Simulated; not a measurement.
# The substitutional impurity F_N in AlN (F-43m) at charge +2

One charge state (+2) of a substitutional impurity in AlN (F-43m), run in a cell of 54 host atoms with 1 N taken out and 1 F put in.

Program: an electronic-structure code. Level of theory: plane-wave PAW DFT, r2SCAN and PBEsol; relaxation and single points of a defect supercell at fixed charge in a uniform background. Results are calculated unless marked as measured.

## (1) The starting structure

The cell holds 54 atoms: 27 Al, 26 N and 1 F. Its edges and angles: a = 9.269 Å, b = 9.269 Å, c = 9.269 Å, α = 60.0°, β = 60.0°, γ = 60.0°. It derives from AlN (space group F-43m). Nearest the centre at fractional (0.417, 0.417, 0.417): F28 at 0.00 Å, Al29 at 1.89 Å, Al45 at 1.89 Å, Al33 at 1.89 Å, Al27 at 1.89 Å, N30 at 3.09 Å, N24 at 3.09 Å, N12 at 3.09 Å. The cell carries charge +2.

Coordinates:

```xyz
54
Lattice="0.0000 6.5542 6.5542 6.5542 0.0000 6.5542 6.5542 6.5542 0.0000" Properties=species:S:1:pos:R:3 pbc="T T T"
Al    0.0000    0.0000    0.0000
N     1.0924    1.0924    1.0924
Al    2.1847    2.1847    0.0000
N     3.2771    3.2771    1.0924
Al    4.3695    4.3695    0.0000
N     5.4618    5.4618    1.0924
Al    2.1847    0.0000    2.1847
N     3.2771    1.0924    3.2771
Al    4.3695    2.1847    2.1847
N     5.4618    3.2771    3.2771
Al    6.5542    4.3695    2.1847
N     7.6466    5.4618    3.2771
Al    4.3695    0.0000    4.3695
N     5.4618    1.0924    5.4618
Al    6.5542    2.1847    4.3695
N     7.6466    3.2771    5.4618
Al    8.7389    4.3695    4.3695
N     9.8313    5.4618    5.4618
Al    0.0000    2.1847    2.1847
N     1.0924    3.2771    3.2771
Al    2.1847    4.3695    2.1847
N     3.2771    5.4618    3.2771
Al    4.3695    6.5542    2.1847
N     5.4618    7.6466    3.2771
Al    2.1847    2.1847    4.3695
N     3.2771    3.2771    5.4618
Al    4.3695    4.3695    4.3695
F     5.4618    5.4618    5.4618
Al    6.5542    6.5542    4.3695
N     7.6466    7.6466    5.4618
Al    4.3695    2.1847    6.5542
N     5.4618    3.2771    7.6466
Al    6.5542    4.3695    6.5542
N     7.6466    5.4618    7.6466
Al    8.7389    6.5542    6.5542
N     9.8313    7.6466    7.6466
Al    0.0000    4.3695    4.3695
N     1.0924    5.4618    5.4618
Al    2.1847    6.5542    4.3695
N     3.2771    7.6466    5.4618
Al    4.3695    8.7389    4.3695
N     5.4618    9.8313    5.4618
Al    2.1847    4.3695    6.5542
N     3.2771    5.4618    7.6466
Al    4.3695    6.5542    6.5542
N     5.4618    7.6466    7.6466
Al    6.5542    8.7389    6.5542
N     7.6466    9.8313    7.6466
Al    4.3695    4.3695    8.7389
N     5.4618    5.4618    9.8313
Al    6.5542    6.5542    8.7389
N     7.6466    7.6466    9.8313
Al    8.7389    8.7389    8.7389
N     9.8313    9.8313    9.8313
```

Known beforehand: the electronic dielectric constant, 4.64, and the static one, 8.51, computed on the host (DFPT, PBEsol, on the r2SCAN cell), and a cell off the functional's own equilibrium shifts the ionic part.

The cell's shortest repeat is 9.3 Å.

## (2) Geometry, r2SCAN

Random displacements of about 0.05 Å break the site symmetry at the start, so that the relaxation can reach a distorted minimum if there is one. Forces are taken at one point at (¼, ¼, ¼). The cell holds 2 electrons fewer than the neutral one, with a uniform background that keeps it neutral on the whole.

qp2.relax/input.yaml

```yaml
crystal:
  lattice:
    - [0.0, 6.55418986, 6.55418986]
    - [6.55418986, 0.0, 6.55418986]
    - [6.55418986, 6.55418986, 0.0]
  atoms:
    - { symbol: Al, position: [0.0, 0.0, 0.0] }
    - { symbol: "N", position: [0.08333333, 0.08333333, 0.08333333] }
    - { symbol: Al, position: [0.0, 0.0, 0.33333333] }
    - { symbol: "N", position: [0.08333333, 0.08333333, 0.41666667] }
    - { symbol: Al, position: [0.0, 0.0, 0.66666667] }
    - { symbol: "N", position: [0.08333333, 0.08333333, 0.75] }
    - { symbol: Al, position: [0.0, 0.33333333, 0.0] }
    - { symbol: "N", position: [0.08333333, 0.41666667, 0.08333333] }
    - { symbol: Al, position: [0.0, 0.33333333, 0.33333333] }
    - { symbol: "N", position: [0.08333333, 0.41666667, 0.41666667] }
    - { symbol: Al, position: [0.0, 0.33333333, 0.66666667] }
    - { symbol: "N", position: [0.08333333, 0.41666667, 0.75] }
    - { symbol: Al, position: [0.0, 0.66666667, 0.0] }
    - { symbol: "N", position: [0.08333333, 0.75, 0.08333333] }
    - { symbol: Al, position: [0.0, 0.66666667, 0.33333333] }
    - { symbol: "N", position: [0.08333333, 0.75, 0.41666667] }
    - { symbol: Al, position: [0.0, 0.66666667, 0.66666667] }
    - { symbol: "N", position: [0.08333333, 0.75, 0.75] }
    - { symbol: Al, position: [0.33333333, 0.0, 0.0] }
    - { symbol: "N", position: [0.41666667, 0.08333333, 0.08333333] }
    - { symbol: Al, position: [0.33333333, 0.0, 0.33333333] }
    - { symbol: "N", position: [0.41666667, 0.08333333, 0.41666667] }
    - { symbol: Al, position: [0.33333333, 0.0, 0.66666667] }
    - { symbol: "N", position: [0.41666667, 0.08333333, 0.75] }
    - { symbol: Al, position: [0.33333333, 0.33333333, 0.0] }
    - { symbol: "N", position: [0.41666667, 0.41666667, 0.08333333] }
    - { symbol: Al, position: [0.33333333, 0.33333333, 0.33333333] }
    - { symbol: F, position: [0.41666667, 0.41666667, 0.41666667] }
    - { symbol: Al, position: [0.33333333, 0.33333333, 0.66666667] }
    - { symbol: "N", position: [0.41666667, 0.41666667, 0.75] }
    - { symbol: Al, position: [0.33333333, 0.66666667, 0.0] }
    - { symbol: "N", position: [0.41666667, 0.75, 0.08333333] }
    - { symbol: Al, position: [0.33333333, 0.66666667, 0.33333333] }
    - { symbol: "N", position: [0.41666667, 0.75, 0.41666667] }
    - { symbol: Al, position: [0.33333333, 0.66666667, 0.66666667] }
    - { symbol: "N", position: [0.41666667, 0.75, 0.75] }
    - { symbol: Al, position: [0.66666667, 0.0, 0.0] }
    - { symbol: "N", position: [0.75, 0.08333333, 0.08333333] }
    - { symbol: Al, position: [0.66666667, 0.0, 0.33333333] }
    - { symbol: "N", position: [0.75, 0.08333333, 0.41666667] }
    - { symbol: Al, position: [0.66666667, 0.0, 0.66666667] }
    - { symbol: "N", position: [0.75, 0.08333333, 0.75] }
    - { symbol: Al, position: [0.66666667, 0.33333333, 0.0] }
    - { symbol: "N", position: [0.75, 0.41666667, 0.08333333] }
    - { symbol: Al, position: [0.66666667, 0.33333333, 0.33333333] }
    - { symbol: "N", position: [0.75, 0.41666667, 0.41666667] }
    - { symbol: Al, position: [0.66666667, 0.33333333, 0.66666667] }
    - { symbol: "N", position: [0.75, 0.41666667, 0.75] }
    - { symbol: Al, position: [0.66666667, 0.66666667, 0.0] }
    - { symbol: "N", position: [0.75, 0.75, 0.08333333] }
    - { symbol: Al, position: [0.66666667, 0.66666667, 0.33333333] }
    - { symbol: "N", position: [0.75, 0.75, 0.41666667] }
    - { symbol: Al, position: [0.66666667, 0.66666667, 0.66666667] }
    - { symbol: "N", position: [0.75, 0.75, 0.75] }
  host:
    repeats: [3, 3, 3]
    atoms:
      - { symbol: Al, position: [0.0, 0.0, 0.0] }
      - { symbol: "N", position: [0.25, 0.25, 0.25] }
total_charge: 2
basis:
  ecutwfc: 500
  xc_grid: 2
hamiltonian:
  xc: r2scan
  pseudopotentials: { kind: paw, paw: { folder: soft_1 } }
kpoints:
  mp_grid: { grid: [1, 1, 1], shift: [0.25, 0.25, 0.25] }
scf:
  occupations: { method: fixed }
  max_iter: 80
output:
  forces: true
  charged_corrections:
    epsilon: 4.64
    static_epsilon: 8.51
    defect_position: [0.416667, 0.416667, 0.416667]
relax:
  f_tol: 0.02
  max_steps: 80
  random_displacement: { amplitude: 0.05, seed: 3291 }
checkpoint:
  write: "../qp2.relax.run"
  compress: false
  write_wavefunctions: true
  write_every: 100000
```

Started as:

```
$ dft run input.yaml --threads 4 --pin off --max-ram 7536MiB --backend cpu --events-out ev --progress --plain --runs-dir out
```

Numbers of over 12 decimals in the logs are rounded to 6 here.

What it wrote:

```text
[... repeated set-up lines and file paths are left out, and long positions are rounded to six places ...]
Engine: dft, aarch64-unknown-linux-gnu
Pseudopotentials: kind: paw
Pseudopotential: Al, paw, valence charge 3, recommended cutoff 500 eV (meta_gga), soft_1/Al.paw
Pseudopotential: N, paw, valence charge 5, recommended cutoff 500 eV (meta_gga), soft_1/N.paw
Pseudopotential: F, paw, valence charge 7, recommended cutoff 500 eV (meta_gga), soft_1/F.paw
Functional definition: r2SCAN
  parameter k0 = 0.174
  parameter k1 = 0.065
  parameter a1 = 4.9479
  exchange = r2scan_x(k0 = k0, k1 = k1, a1 = a1)
  correlation = r2scan_c
Crystal: 54 atoms, lattice volume = 563.102 Å³
Basis set: ecut = 500 eV, 14331 PW (Γ), exchange–correlation on 144×144×144 points (8 copies of the dense FFT grid, shifted against one another)
Bands: 162, of which v1, the nominal top of the filled ones, is band 108 counted from 1 (107 counted from 0)
Symmetry: 1 space group operations
k-points: 1
Non-local potential: Al, projectors of the file, l = 0: 2, l = 1: 2, l = 2: 1
Non-local potential: N, projectors of the file, l = 0: 2, l = 1: 2, l = 2: 1
Non-local potential: F, projectors of the file, l = 0: 2, l = 1: 2, l = 2: 1
PAW form: soft (Blöchl's): semilocal exchange-correlation on the pseudo side does not see the compensation charge
PAW frozen core: Al, regenerated for the run's functional (the file was generated under x = pbe(κ = 0.804, μ = 0.219515), c = pbe(β = 0.066725))
PAW frozen core: N, regenerated for the run's functional (the file was generated under x = pbe(κ = 0.804, μ = 0.219515), c = pbe(β = 0.066725))
PAW frozen core: F, regenerated for the run's functional (the file was generated under x = pbe(κ = 0.804, μ = 0.219515), c = pbe(β = 0.066725))
PAW one-centre angular grid: Al, 302 points (default); XC on 160 Gauss nodes
PAW one-centre angular grid: N, 302 points (default); XC on 160 Gauss nodes
PAW one-centre angular grid: F, 302 points (default); XC on 160 Gauss nodes
Initial density: superposition of atomic densities (chi_scale 0.1, normalization cell, long waves kept (reshape's long-wave potential 0.45 eV rms))
Initial wavefunctions: pseudopotential atomic-orbital guess
Functional: x = r2scan, c = r2scan; τ floored in thin density (d = 2e-4 eV/Å³)
SCF iter   1: F=—  HF=-25555.229201 eV  |F-HF|=—  |Δ(HF+E_count)|=         —  Δρ=1.63e-1  dr2=2.05e2  dr2_τ=1.71e1  ethr=3.10e-3  ⟨swp⟩=5.0  Hψ=528  notcnv=0  defer=50
preconditioner: auto → Resta (q_TF=auto, 2.326 Å⁻¹)  ε∞=3.2  [insulator: Δε(μ)=3.757 eV  Ē_g=15.476 eV  n_scr=112 (ndim 8)  ℏωp=23.0 eV  f_vac=0.000  ε∞_Penn≈3.2]
SCF iter   2: F=—  HF=-25502.414087 eV  |F-HF|=—  |Δ(HF+E_count)|=    5.28e1  Δρ=5.94e-2  dr2=1.67e1  dr2_τ=4.24e0  ethr=3.10e-3  ⟨swp⟩=4.0  Hψ=452  notcnv=0  defer=50
SCF iter   3: F=—  HF=-25502.520564 eV  |F-HF|=—  |Δ(HF+E_count)|=   1.06e-1  Δρ=2.81e-2  dr2=4.10e0  dr2_τ=1.82e-1  ethr=3.10e-3  ⟨swp⟩=4.0  Hψ=289  notcnv=0  defer=50
SCF iter   4: F=—  HF=-25502.415312 eV  |F-HF|=—  |Δ(HF+E_count)|=   1.05e-1  Δρ=9.97e-3  dr2=3.65e-1  dr2_τ=4.27e-2  ethr=1.90e-3  ⟨swp⟩=4.0  Hψ=262  notcnv=0  defer=50
SCF iter   5: F=—  HF=-25502.373876 eV  |F-HF|=—  |Δ(HF+E_count)|=   4.14e-2  Δρ=2.00e-3  dr2=1.85e-2  dr2_τ=1.69e-3  ethr=1.69e-4  ⟨swp⟩=3.0  Hψ=223  notcnv=0  defer=52
SCF iter   6: F=—  HF=-25502.378976 eV  |F-HF|=—  |Δ(HF+E_count)|=   5.10e-3  Δρ=4.37e-4  dr2=1.07e-3  dr2_τ=1.07e-4  ethr=8.56e-6  ⟨swp⟩=4.0  Hψ=225  notcnv=0  defer=52
SCF iter   7: F=—  HF=-25502.378900 eV  |F-HF|=—  |Δ(HF+E_count)|=   7.68e-5  Δρ=2.18e-4  dr2=2.52e-4  dr2_τ=4.03e-5  ethr=4.94e-7  ⟨swp⟩=2.0  Hψ=272  notcnv=0  defer=52
SCF iter   8: F=-25502.378853 eV  HF=-25502.378856 eV  |F-HF|=3.17e-6  |Δ(HF+E_count)|=   4.32e-5  Δρ=3.88e-5  dr2=9.30e-6  dr2_τ=5.09e-7  ethr=4.63e-9  ⟨swp⟩=3.0  Hψ=583  notcnv=0
SCF 1 converged in 8 iterations: F = -25502.378853 eV  dr2 = 9.30e-6
  greatest PAW one-centre occupation: 0.934 electrons in one spin orbital (limit 2), on the F atom at site 27 (counted from 0), in its partial waves of l = 0
relax step   1: F+E_penalty+E_count = -25502.37885330 eV  Δ(F+E_penalty+E_count) = +0.000e0 eV  max|allowed force component| = 3.789e0 eV/Å  Δτ_max = 0.0000 Å  (8 SCF iters, dr2 threshold 1.00e-5 eV, accepted)
[... the SCF cycles and remarks between the steps are left out from here to the last step ...]
relax step   2: F+E_penalty+E_count = -25505.25536127 eV  Δ(F+E_penalty+E_count) = -2.877e0 eV  max|allowed force component| = 1.894e0 eV/Å  Δτ_max = 0.1337 Å  (6 SCF iters, dr2 threshold 1.00e-4 eV, accepted)
relax step   3: F+E_penalty+E_count = -25506.24427046 eV  Δ(F+E_penalty+E_count) = -9.889e-1 eV  max|allowed force component| = 1.464e-1 eV/Å  Δτ_max = 0.1391 Å  (6 SCF iters, dr2 threshold 1.00e-4 eV, accepted)
relax step   4: F+E_penalty+E_count = -25506.24874064 eV  Δ(F+E_penalty+E_count) = -4.470e-3 eV  max|allowed force component| = 2.188e-2 eV/Å  Δτ_max = 0.0080 Å  (5 SCF iters, dr2 threshold 1.34e-6 eV, accepted)
SCF iter   1: F=—  HF=-25506.249159 eV  |F-HF|=—  |Δ(HF+E_count)|=         —  Δρ=1.02e-4  dr2=6.86e-5  dr2_τ=1.67e-4  ethr=3.77e-7  ⟨swp⟩=4.0  Hψ=320  notcnv=0  defer=52
SCF iter   2: F=—  HF=-25506.248915 eV  |F-HF|=—  |Δ(HF+E_count)|=   2.44e-4  Δρ=5.25e-5  dr2=1.82e-5  dr2_τ=4.64e-7  ethr=3.18e-8  ⟨swp⟩=2.0  Hψ=278  notcnv=0  defer=50
SCF iter   3: F=—  HF=-25506.248911 eV  |F-HF|=—  |Δ(HF+E_count)|=   3.96e-6  Δρ=1.76e-5  dr2=1.45e-6  dr2_τ=2.93e-7  ethr=8.43e-9  ⟨swp⟩=2.0  Hψ=190  notcnv=0  defer=50
SCF iter   4: F=—  HF=-25506.248911 eV  |F-HF|=—  |Δ(HF+E_count)|=   1.15e-7  Δρ=4.74e-6  dr2=1.28e-7  dr2_τ=6.74e-9  ethr=6.69e-10  ⟨swp⟩=2.0  Hψ=212  notcnv=0  defer=50
SCF iter   5: F=-25506.248911 eV  HF=-25506.248911 eV  |F-HF|=3.72e-9  |Δ(HF+E_count)|=   2.88e-8  Δρ=1.37e-6  dr2=9.77e-9  dr2_τ=1.09e-9  ethr=4.63e-11  ⟨swp⟩=3.0  Hψ=382  notcnv=0
SCF 5 converged in 5 iterations: F = -25506.248911 eV  dr2 = 9.77e-9
relax step   5: F+E_penalty+E_count = -25506.24891121 eV  Δ(F+E_penalty+E_count) = -1.706e-4 eV  max|allowed force component| = 1.250e-2 eV/Å  Δτ_max = 0.0013 Å  (5 SCF iters, accepted)
NSCF: frozen V_eff on 1 k-points
the band table was solved once a step of the walk had ended and its energy, with any forces and stress, was formed, with the checks that follow a solve (964 applications of the Hamiltonian). They found nothing against the state; [...]
iter 1 solved again at ethr=4.49e-12 eV; its pass at ethr=3.10e-3 eV (dr2=9.70e-9 eV) is discarded
SCF iter   1: F=—  HF=-25506.248911 eV  |F-HF|=—  |Δ(HF+E_count)|=         —  Δρ=1.37e-6  dr2=9.75e-9  dr2_τ=1.09e-9  ethr=4.49e-12  ⟨swp⟩=1.0  Hψ=453  notcnv=0
SCF iter   2: F=-25506.248911 eV  HF=-25506.248911 eV  |F-HF|=3.09e-10  |Δ(HF+E_count)|=  6.48e-10  Δρ=5.38e-7  dr2=1.96e-9  dr2_τ=1.56e-10  ethr=4.49e-12  ⟨swp⟩=3.0  Hψ=277  notcnv=0
SCF 6 converged in 2 iterations: F = -25506.248911 eV  dr2 = 1.96e-9
NSCF: frozen V_eff on 1 k-points
the band table was solved once a step of the walk had ended and its energy, with any forces and stress, was formed, with the checks that follow a solve (637 applications of the Hamiltonian). They found nothing against the state; [...]
SCF converged after 2 iterations
Free energy (F): -25506.248911 eV
Harris-Foulkes:  -25506.248911 eV  (|F-HF|=3.09e-10)
Internal energy: -25506.248911 eV  (E = F + TS)
E sigma→0 (E₀):  -25506.248911 eV
Fermi energy:    6.746343 eV
--- Per-component energies (eV) ---
  E_band       = 262.747323
  E_kinetic    = 4308.464502
  E_local      = -6128.565483  (includes V_loc(G=0)·N_el)
  E_nonlocal   = 1224.468327
  E_hartree    = 2294.438330
  E_xc         = -2597.836370
  E_vxc        = -3183.781060  (∫ρ·V_xc dr)
  E_paw        = -16410.969426  (= ΣΔE_a)
  E_vpaw       = -718.396884  (= ΣTr[D̂ρ^β])
  E_aug_tail   = 0.000015  (compensation charges beyond the density's cutoff)
  E_vtau       = 171.681203  (kinetic-family band-sum trace: ∫τ·v_τ [+ j·A + Jᵃ·Aᵃ] dr)
  E_ewald      = -8193.825811
  E_core_change = -2.422995  (= ΣΔE_core)
  E_smearing   = -0.000000  (= −TS)
  E_closure    = 0.000000  (closes the sum)
  E_deformation_potential = 34.326783  (in the stress; not in F)
  Σ components = -25506.248911   (vs F -25506.248911, Δ=0.00e0)
--- Forces (eV/Å), atoms counted from 1 ---
  atom   1  Al    -0.00027557     0.00045319    -0.00160103
  atom   2  N     -0.00042065    -0.00281308     0.00124248
  [... 9 atoms left out ...]
  atom  12  N      0.00017560    -0.00256983     0.00376498
  [... 3 atoms left out ...]
  atom  16  N      0.00203519    -0.00169654    -0.00074927
  [... 10 atoms left out ...]
  atom  27  Al     0.00130530     0.00512231     0.00137877
  atom  28  F     -0.00032883    -0.01252467     0.00945210
  atom  29  Al     0.00322004     0.00402784    -0.00555413
  atom  30  N     -0.00184549     0.00028897     0.00350269
  [... 2 atoms left out ...]
  atom  33  Al    -0.00958419     0.00627422    -0.01068631
  atom  34  N      0.00390115     0.00370152     0.00255616
  [... 10 atoms left out ...]
  atom  45  Al    -0.00149337    -0.00554841     0.00228849
  atom  46  N      0.00162408     0.00199683     0.00235184
  [... 8 atoms left out ...]
  max |Σ_I F_I| component: 1.27e-2 eV/Å
--- Charged-cell corrections in eV (Makov–Payne, q = +2.000 e, ε = 8.510) ---
  F (periodic)     = -25506.248911  (uncorrected; the corrections below are reported, never added to it)
  E_corr1          = +1.183667  (monopole, q²α_M/2εL)
  F Makov-Payne    = -25505.065244  (F + E_corr1; no measured alignment; for a localised charge, not one spread in a band: unchecked)
  no potential alignment in this run, which stands beside a crystal: run the host's input off dft write-host-input, and read the two finished runs by dft place-levels (neither reads a slab, a wire or a sheet, whose cell leaves a vacuum)
--- Band table (eV) ---
  k-point 0: bands = ["-20.3245", "-8.8300", "-8.1403", "-7.8215", [... 154 left out ...] "17.8524", "17.8699", "18.4445", "18.6151"]
--- Relaxed structure (5 steps of the walk, 5 accepted, 0 SCFs on fresh bases) ---
  F+E_penalty+E_count = -25506.24891121 eV   max|allowed force component| = 1.250e-2 eV/Å
  atoms:
    - { symbol: Al, position: [-0.001190, -0.001012, -0.000259] }
    - { symbol: N, position: [0.082748, 0.082925, 0.083685] }
    [... 9 atoms left out ...]
    - { symbol: N, position: [0.083014, 0.416835, 0.748830] }
    [... 3 atoms left out ...]
    - { symbol: N, position: [0.082978, 0.748076, 0.417620] }
    [... 10 atoms left out ...]
    - { symbol: Al, position: [0.322420, 0.322608, 0.323407] }
    - { symbol: F, position: [0.416032, 0.415453, 0.417598] }
    - { symbol: Al, position: [0.322823, 0.322995, 0.696134] }
    - { symbol: N, position: [0.416665, 0.416868, 0.748857] }
    [... 2 atoms left out ...]
    - { symbol: Al, position: [0.322554, 0.696218, 0.323488] }
    - { symbol: N, position: [0.416687, 0.748157, 0.417608] }
    [... 10 atoms left out ...]
    - { symbol: Al, position: [0.695511, 0.322809, 0.323737] }
    - { symbol: N, position: [0.747917, 0.416837, 0.417644] }
    [... 8 atoms left out ...]
```

Elapsed: 38 s, on 4 threads of Arm Neoverse V2, shared host; peak memory 1.2 GiB.

Relaxation path:

```csv
step,energy less that of the first step (eV),largest force component (eV/Å)
1,0.0000,3.7895
2,-2.8765,1.8943
3,-3.8654,0.1464
4,-3.8699,0.0219
5,-3.8701,0.0125
```

The atoms that moved most (Å, from the sites as typed, ahead of the random displacement, the mean shift of all atoms taken out):

```csv
atom,dx,dy,dz,length
Al27,-0.133,-0.134,-0.134,0.231
Al33,0.131,-0.132,0.131,0.228
Al45,-0.130,0.129,0.128,0.224
Al29,0.127,0.127,-0.129,0.221
Al39,-0.021,-0.003,0.000,0.021
Al11,-0.002,0.000,-0.021,0.021
Al31,0.000,-0.021,-0.003,0.021
Al15,-0.003,-0.021,0.000,0.021
```

The largest force component ends at 0.0125 eV/Å, within the tolerance of 0.02 eV/Å. The energy fell by 3.87 eV, counted from the randomly displaced start.

Neighbours of F28 at the end:

```csv
atom,distance (Å)
Al29,2.108
Al45,2.115
Al27,2.124
Al33,2.125
N24,3.075
N22,3.077
N40,3.078
N12,3.078
N30,3.080
N10,3.081
N46,3.083
N26,3.083
N44,3.084
N16,3.085
N34,3.087
N32,3.088
```

[end of part 1 of 2]

[Logs are printed without paths, hosts, clocks, repeated set-up lines and the standing remarks that a program may print on its own settings, such as how far it seeks lower states.]

[Hosts, paths, dates, database ids (printed as entryN), source tags and the programs' standing remarks are cut or masked in the printed files.]

[A defect's name tells the site on which it was built; relaxed atoms can leave that site.]

[For some hosts the program warned that the k-mesh of the response run may be too coarse for force constants and the static dielectric constant; such warnings are not shown here.]
